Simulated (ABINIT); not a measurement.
Two runs on In2S3 (R-3c).

It takes space group R-3c (No. 167, trigonal). The conventional cell has a = 6.561 Å, b = 6.561 Å, c = 17.570 Å, α = 90.00°, β = 90.00°, γ = 120.00°. In has 6 S at 2.51 to 2.75 Å nearest. Nearest to S lie 4 In at 2.51 to 2.75 Å. Farther neighbours and most contacts between anions are not listed.

```xyz
10
Lattice="3.2805 1.8940 5.8567 -3.2805 1.8940 5.8567 0.0000 -3.7880 5.8567" Properties=species:S:1:pos:R:3 pbc="T T T"
In    0.0000    0.0000    6.2374
In    0.0000    0.0000    2.5477
In    0.0000    0.0000   11.3327
In    0.0000    0.0000   15.0224
S    -1.2466    1.8940   10.2492
S    -1.0170   -2.0266   10.2492
S     2.2635    0.1326   10.2492
S     1.2466   -1.8940    7.3208
S     1.0170    2.0266    7.3208
S    -2.2635   -0.1326    7.3208
```

The cell and positions come from the Crystallography Open Database and are kept as given unless a step says otherwise.

The first (ABINIT, G0W0 on PBEsol, norm-conserving files, 2×2×2 mesh, 185 bands, screening to 87.1 eV, Godby-Needs plasmon pole) moved the gap on the mesh from 0.62 eV to 1.63 eV.

Q: What gap does the second give (ABINIT, QSGW on PBEsol, norm-conserving files, 2×2×2 mesh, 185 bands, screening to 87.1 eV, Godby-Needs plasmon pole, carried to self-consistency)?

1.86 eV, that is +0.22 eV from the first. Updating levels and orbitals weakens the screening, and without vertex terms the gap overshoots.

A denser mesh or path gives a starting gap of 0.47 eV: the GW mesh misses a band edge, so its gaps are not the fundamental one.

The 2×2×2 mesh is coarse for this cell, which bears on the long-range parts of exchange and screening.

Measured cost of this study's runs, whether or not they are used above (ABINIT, PBEsol, In2S3, 10 atoms, cutoff 33 Ha), on shared hosts:

| run | k-mesh | bands | screening cutoff | frequencies | hardware | runs | wall time |
| --- | --- | --- | --- | --- | --- | --- | --- |
| SCF | 4×4×4 | – | – | – | 8 MPI ranks of Arm Neoverse N1 | 1 | 4 min |
| states at fixed density | 2×2×2 | 203 | – | – | 4 MPI ranks × 2 threads of Arm Neoverse N1 | 1 | 3.1 min |
| screening | 2×2×2 | 185 | 3.2 Ha | plasmon pole | 8 MPI ranks of Arm Neoverse N1 | 1 | 4 min |
| G0W0 self-energy | 2×2×2 | 185 | 3.2 Ha | plasmon pole | 8 MPI ranks of Arm Neoverse N1 | 1 | 26 s |
| QSGW self-energy, one cycle | 2×2×2 | 185 | 3.2 Ha | plasmon pole | 8 MPI ranks of Arm Neoverse N1 | 7 | 4.2 to 5.3 min each |
| screening, one cycle | 2×2×2 | 185 | 3.2 Ha | plasmon pole | 8 MPI ranks of Arm Neoverse N1 | 12 | 65 s to 2.4 min each |

Each time is that of one step. Some steps read the files of earlier runs, which need not all be listed here.

[Paths, hosts, dates, memory and timing lines, banners, echoed tables and standing remarks are left out of the program output.]

[Logs are printed without paths, hosts, clocks, repeated set-up lines and the standing remarks that a program may print on its own settings, such as how far it seeks lower states.]

[Runs of the session that timed out or met a known fault of the program may be left out.]

[Hosts, paths, dates, database ids (printed as entryN), source tags and the programs' standing remarks are cut or masked in the printed files.]

[G0W0 gaps are taken among the corrected bands and points alone; a level outside them can change the order at an edge.]

[Where the unnamed code stands beside ABINIT at settings called matched, ABINIT's density can come from a denser mesh and the files from another edition; pairs whose starting gaps differed by over 0.03 eV were left out, so agreement reads better than it is.]
